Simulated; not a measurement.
# The AlP/InP superlattice along [001]: levels across the interface, part 4 of 4

How do the two sides of the AlP/InP superlattice along [001] line up? Spin–orbit coupling is left out of the bands throughout.

DFT, LDA, plane-wave PAW, scalar-relativistic; PAW set soft_1.

So far, gap on the k-mesh (eV): step 3 (layer-resolved bands, DOS and potential) 0.966.

### 5. An end member: InP

System of this step: InP. The structure is tetragonal, space group I-4m2 (No. 119). The conventional cell has a = 3.999 Å, b = 3.999 Å, c = 6.087 Å, α = 90.00°, β = 90.00°, γ = 90.00°. Nearest to In lie 4 P at 2.51 Å. Nearest to P lie 4 In at 2.51 Å. Farther neighbours are not listed.

The pure end member fixes one end of the scale.

Input file input.yaml:

```yaml
crystal:
  lattice:
    - [3.9993959544, 0.0, 0.0]
    - [0.0, 3.9993959544, 0.0]
    - [0.0, 0.0, 6.0865]
  atoms:
    - { symbol: In, position: [0.0, 0.0, 0.0] }
    - { symbol: P, position: [0.5, 0.0, 0.25] }
    - { symbol: In, position: [0.5, 0.5, 0.5] }
    - { symbol: P, position: [0.0, 0.5, 0.75] }
kpoints:
  mp_grid: { grid: [8, 8, 6] }
scf:
  occupations: { method: fermi_dirac, width: 0.02 }
  n_extra_bands: 8
hamiltonian:
  xc: lda
  pseudopotentials: { kind: paw, paw: { folder: soft_1 }, xc_functional: pbe }
output:
  forces: true
  stress: true
  write_potential: true
  volumetric_format: []
  dos:
    projected: true
    de: 0.05
    e_range: [-30, 12]
    nscf_kmesh: { grid: [12, 12, 8] }
```

Run with:

```
> dft run input.yaml --threads 4 --pin off --max-ram 11264MiB --backend cpu --events-out ev --progress --plain --runs-dir out
```

Numbers of over 12 decimals in the logs are rounded to 6 here.

What it wrote:

```text
[...]
Crystal: 4 atoms, lattice volume = 97.355 Å³
Basis set: ecut = 420 eV, 1901 PW (Γ)
Bands: 26, of which v1, the nominal top of the filled ones, is band 18 counted from 1 (17 counted from 0)
Symmetry: 16 space group operations
[...]
k-points: 60 of 384 (time reversal used)
[...]
SCF iter   1: F=—  HF=-12367.683289 eV  |F-HF|=—  |Δ(HF+E_count)|=         —  Δρ=3.37e-2  dr2=1.63e0  ethr=3.10e-3  ⟨swp⟩=7.9  Hψ=8966  notcnv=0
[...]
SCF iter   7: F=-12367.149066 eV  HF=-12367.149066 eV  |F-HF|=6.39e-9  |Δ(HF+E_count)|=   2.09e-7  Δρ=3.25e-6  dr2=9.08e-9  ethr=2.78e-10  ⟨swp⟩=17.8  Hψ=12754  notcnv=0
SCF 1 converged in 7 iterations: F = -12367.149066 eV  dr2 = 9.08e-9
[...]
SCF converged after 7 iterations
Free energy (F): -12367.149066 eV
[...]
Internal energy: -12367.149066 eV  (E = F + TS)
E sigma→0 (E₀):  -12367.149066 eV
Entropy (-TS):   -0.000000 eV (-0.000 meV/atom)
Fermi energy:    7.599561 eV
[...]
--- Stress (GPa, compression-positive) ---
        2.267696       0.000000       0.000000
        0.000000       2.267696       0.000000
       -0.000000       0.000000      -1.451131
  P = ⅓ Tr σ = 1.0281 GPa (10.281 kbar)
--- Band table (eV; the first three rows and the last of 60) ---
  k-point 0: bands = [... 14 lower, 5.0408, 6.9337, 7.3402, 7.3402, 7.8405, 9.0592, 9.7742, 11.1589, ... 4 higher]
  k-point 1: bands = [... 14 lower, 5.1454, 6.0110, 7.0793, 7.0793, 8.7214, 9.1372, 9.8892, 10.9815, ... 4 higher]
  k-point 2: bands = [... 14 lower, 5.4507, 5.4507, 6.5156, 6.5156, 9.3811, 9.7597, 10.1674, 10.3958, ... 4 higher]
  k-point 59: bands = [... 14 lower, 4.0689, 4.0689, 4.0960, 4.0960, 11.0934, 11.0934, 11.1818, 11.1818, ... 4 higher]
```

The job ended after 7.2 s (4 threads of AMD EPYC 7R13 (Zen 3), shared host; peak memory 0.56 GiB).

This step gave:

| Item | Value |
| --- | --- |
| free energy | -12367.1491 eV |
| Fermi energy | 7.600 eV |
| pressure | 1.028 GPa |
| gap on the k-mesh | 0.5003 eV |
| share of occupied states in no projected shell | 0.0025 of the occupied states in the window |

Simulated valence spectra by photon energy, shown to 13 eV, since a deeper line would dwarf them at some energies; the 100 % can be that line's tail at the edge; this run's widths, added to any smearing of the DOS itself: Gaussian 0.45 eV, Lorentzian 0.05 eV plus 0.03 an eV of depth. Table of intensity by binding energy, zero at the valence-band maximum; values in % of the maximum within 13 eV:

| binding energy (eV) | 21.2 eV | 60 eV | 1486.7 eV | 2150 eV | 5414.7 eV |
| --- | --- | --- | --- | --- | --- |
| -1.0 | 0.643 | 0.861 | 0.943 | 0.967 | 0.903 |
| -0.5 | 1.04 | 0.996 | 1.10 | 1.13 | 1.07 |
| 0.0 | 5.21 | 2.03 | 2.22 | 2.22 | 2.08 |
| 0.5 | 27.5 | 7.10 | 7.93 | 7.88 | 7.72 |
| 1.0 | 63.7 | 14.4 | 17.1 | 17.4 | 18.5 |
| 1.5 | 89.6 | 18.9 | 23.9 | 24.7 | 28.0 |
| 2.0 | 99.9 | 20.1 | 27.2 | 28.8 | 35.0 |
| 2.5 | 95.0 | 18.5 | 26.8 | 28.9 | 37.3 |
| 3.0 | 77.9 | 15.2 | 23.7 | 26.1 | 35.5 |
| 3.5 | 54.7 | 11.3 | 18.4 | 20.6 | 28.8 |
| 4.0 | 17.7 | 5.92 | 10.4 | 12.0 | 18.2 |
| 4.5 | 15.8 | 6.27 | 11.9 | 14.0 | 22.8 |
| 5.0 | 21.9 | 8.05 | 16.5 | 19.8 | 34.4 |
| 5.5 | 39.2 | 12.1 | 27.8 | 34.2 | 64.8 |
| 6.0 | 40.0 | 11.9 | 28.2 | 35.1 | 68.8 |
| 6.5 | 7.31 | 4.64 | 7.74 | 9.03 | 14.7 |
| 7.0 | 2.03 | 3.82 | 4.81 | 5.18 | 6.10 |
| 7.5 | 1.34 | 4.23 | 5.08 | 5.36 | 5.64 |
| 8.0 | 1.34 | 5.03 | 6.14 | 6.49 | 6.71 |
| 8.5 | 2.07 | 6.56 | 8.68 | 9.33 | 10.1 |
| 9.0 | 7.41 | 12.5 | 21.0 | 23.5 | 29.1 |
| 9.5 | 23.8 | 28.7 | 56.9 | 65.2 | 86.8 |
| 10.0 | 24.6 | 30.6 | 60.6 | 69.8 | 95.4 |
| 10.5 | 15.8 | 24.5 | 44.4 | 50.7 | 68.4 |
| 11.0 | 8.63 | 22.6 | 35.5 | 39.8 | 50.8 |
| 11.5 | - | 25.0 | 32.7 | 35.2 | 39.6 |
| 12.0 | - | 33.1 | 35.8 | 36.7 | 32.8 |
| 12.5 | - | 52.8 | 53.5 | 53.7 | 42.9 |

Maxima picked by a test of local sharpness, so broad peaks and shoulders can be missing; peaks within 0.45 eV of a curve's cut are left out. Valence peaks, by row:

| photon energy (eV) | binding energy (eV) | height (% of the maximum within 13 eV) | main shell | its share (%) |
| --- | --- | --- | --- | --- |
| 21.2 | 9.738 | 26.76 | In 5p | 63.78 |
| 21.2 | 5.788 | 49.82 | P 3p | 82.76 |
| 21.2 | 2.038 | 100 | P 3p | 74.64 |
| 60 | 14.29 | 1972 | In 4d | 99.91 |
| 60 | 9.788 | 31.98 | In 4d | 71.42 |
| 60 | 5.788 | 14.32 | P 3p | 53.7 |
| 60 | 1.888 | 20.11 | P 3p | 69.6 |
| 1487 | 14.29 | 1961 | In 4d | 99.74 |
| 1487 | 9.788 | 64.02 | P 3s | 50.85 |
| 1487 | 5.788 | 34.49 | In 5s | 53.2 |
| 1487 | 2.188 | 27.48 | P 3p | 44.59 |
| 2150 | 14.29 | 1957 | In 4d | 99.7 |
| 2150 | 9.788 | 73.68 | P 3s | 52.92 |
| 2150 | 5.788 | 42.92 | In 5s | 61.53 |
| 2150 | 2.288 | 29.39 | P 3p | 35.37 |
| 5415 | 14.29 | 1505 | In 4d | 99.43 |
| 5415 | 9.788 | 100 | P 3s | 57.13 |
| 5415 | 5.788 | 84.21 | In 5s | 79.43 |
| 5415 | 2.438 | 37.38 | In 5p | 46.72 |

From the valence-band maximum. The planar mean, electrostatic potential by z:

z (Å), planar mean, electrostatic potential (eV) and a bar from the least value:
```
     0.00      -5.03 
     0.27      -4.58 #####
     0.41      -4.05 ###########
     0.68      -2.76 ##########################
     0.81      -2.43 ##############################
     1.08      -3.12 ######################
     1.22      -3.71 ###############
     1.49      -4.28 #########
     1.62      -4.22 #########
     1.89      -3.43 ###################
     2.03      -2.83 #########################
     2.30      -2.54 #############################
     2.43      -3.06 #######################
     2.71      -4.33 ########
     2.84      -4.77 ###
     3.11      -5.00 
     3.25      -4.77 ###
     3.52      -3.73 ###############
     3.65      -3.06 #######################
     3.92      -2.45 ##############################
     4.06      -2.83 #########################
     4.33      -3.93 #############
     4.46      -4.22 #########
     4.73      -4.10 ###########
     4.87      -3.71 ###############
     5.14      -2.59 ############################
     5.28      -2.43 ##############################
     5.55      -3.39 ###################
     5.68      -4.05 ###########
     5.95      -4.91 #
```

Recipe: projected DOS times atomic cross section and asymmetry factor (unpolarised light, 54.7° from the beam), occupied states only, Fermi edge at 20 K, a Lorentzian width of 0.05 eV growing by 0.03 eV per eV of binding energy, and a resolution of 0.45 eV. Curves are cut 10 eV under the photon energy, above any shell that the free atom's threshold puts out of reach, or at the lower edge of the window: 11.2 eV at 21.2 eV, 16.1 eV at 60 eV, 16.1 eV at 1486.7 eV, 16.1 eV at 2150 eV and 16.1 eV at 5414.7 eV. Matrix elements of the solid and inelastic losses aren't modelled, nor non-dipole terms, which matter above 3 keV.

Share of each shell in the spectrum's area (%), by photon energy:

| shell | 21.2 eV | 60 eV | 1486.7 eV | 2150 eV | 5414.7 eV |
| --- | --- | --- | --- | --- | --- |
| In 5s | 0.4 | 0.1 | 1.6 | 2.2 | 6.6 |
| In 5p | 27.6 | 0.1 | 1.2 | 1.6 | 3.5 |
| In 4d | 0.0 | 96.8 | 92.3 | 90.9 | 82.4 |
| P 3s | 4.1 | 0.8 | 3.1 | 3.7 | 6.4 |
| P 3p | 67.9 | 2.1 | 1.8 | 1.6 | 1.2 |

Cross sections used, in Mb an electron:

| shell | 21.2 eV | 60 eV | 1486.7 eV | 2150 eV | 5414.7 eV |
| --- | --- | --- | --- | --- | --- |
| In 5s | 0.0079 | 0.042 | 5.0e-4 | 2.6e-4 | 4.3e-5 |
| In 5p | 0.37 | 0.018 | 2.4e-4 | 1.2e-4 | 1.4e-5 |
| In 4d | - | 3.0 | 0.0031 | 0.0011 | 5.7e-5 |
| P 3s | 0.075 | 0.18 | 7.5e-4 | 3.2e-4 | 3.1e-5 |
| P 3p | 0.40 | 0.17 | 1.6e-4 | 4.9e-5 | 2.0e-6 |

### 6. Results

No offset is given: the bulk runs kept a spacing along [001] that differs by 1.3 % from that of the relaxed layers, so they aren't the layers' strain state. A full set of core levels wasn't obtained in this session. At 21.2 eV the valence spectrum has its highest listed peaks within 10.8 eV at 1.1 eV (P 3p), 1.5 eV (P 3p), 2.0 eV (P 3p), 2.3 eV (P 3p) and 3.1 eV (P 3p). At 1486.7 eV the valence spectrum has its highest listed peaks within 13 eV at 1.5 eV (P 3p), 2.1 eV (P 3p), 2.4 eV (P 3p), 5.7 eV (mixed, In 5s leading) and 9.8 eV (P 3s), and the deeper In 4d line at 14.1 eV is higher still (without the spin–orbit splitting that a measurement shows). The shell named is the one with most of the intensity, cross sections included, not always the one with most states there. In the main run, from 1486.7 eV towards hard X-rays the In 5s share grows by 10 points, as its cross section falls more slowly with photon energy than those of the shells it gains on. Semilocal functionals put filled localised shells such as In 4d too near the top of the filled states. Spin–orbit coupling is left out, which matters for the heavy atoms here.

[Logs are printed without paths, hosts, clocks, repeated set-up lines and the standing remarks that a program may print on its own settings, such as how far it seeks lower states.]

[Hosts, paths, dates, database ids (printed as entryN), source tags and the programs' standing remarks are cut or masked in the printed files.]

[Maps of the electrostatic potential energy from the program leave out the sawtooth potential of an applied field or a dipole correction, so their vacuum need not be flat; work functions include it.]
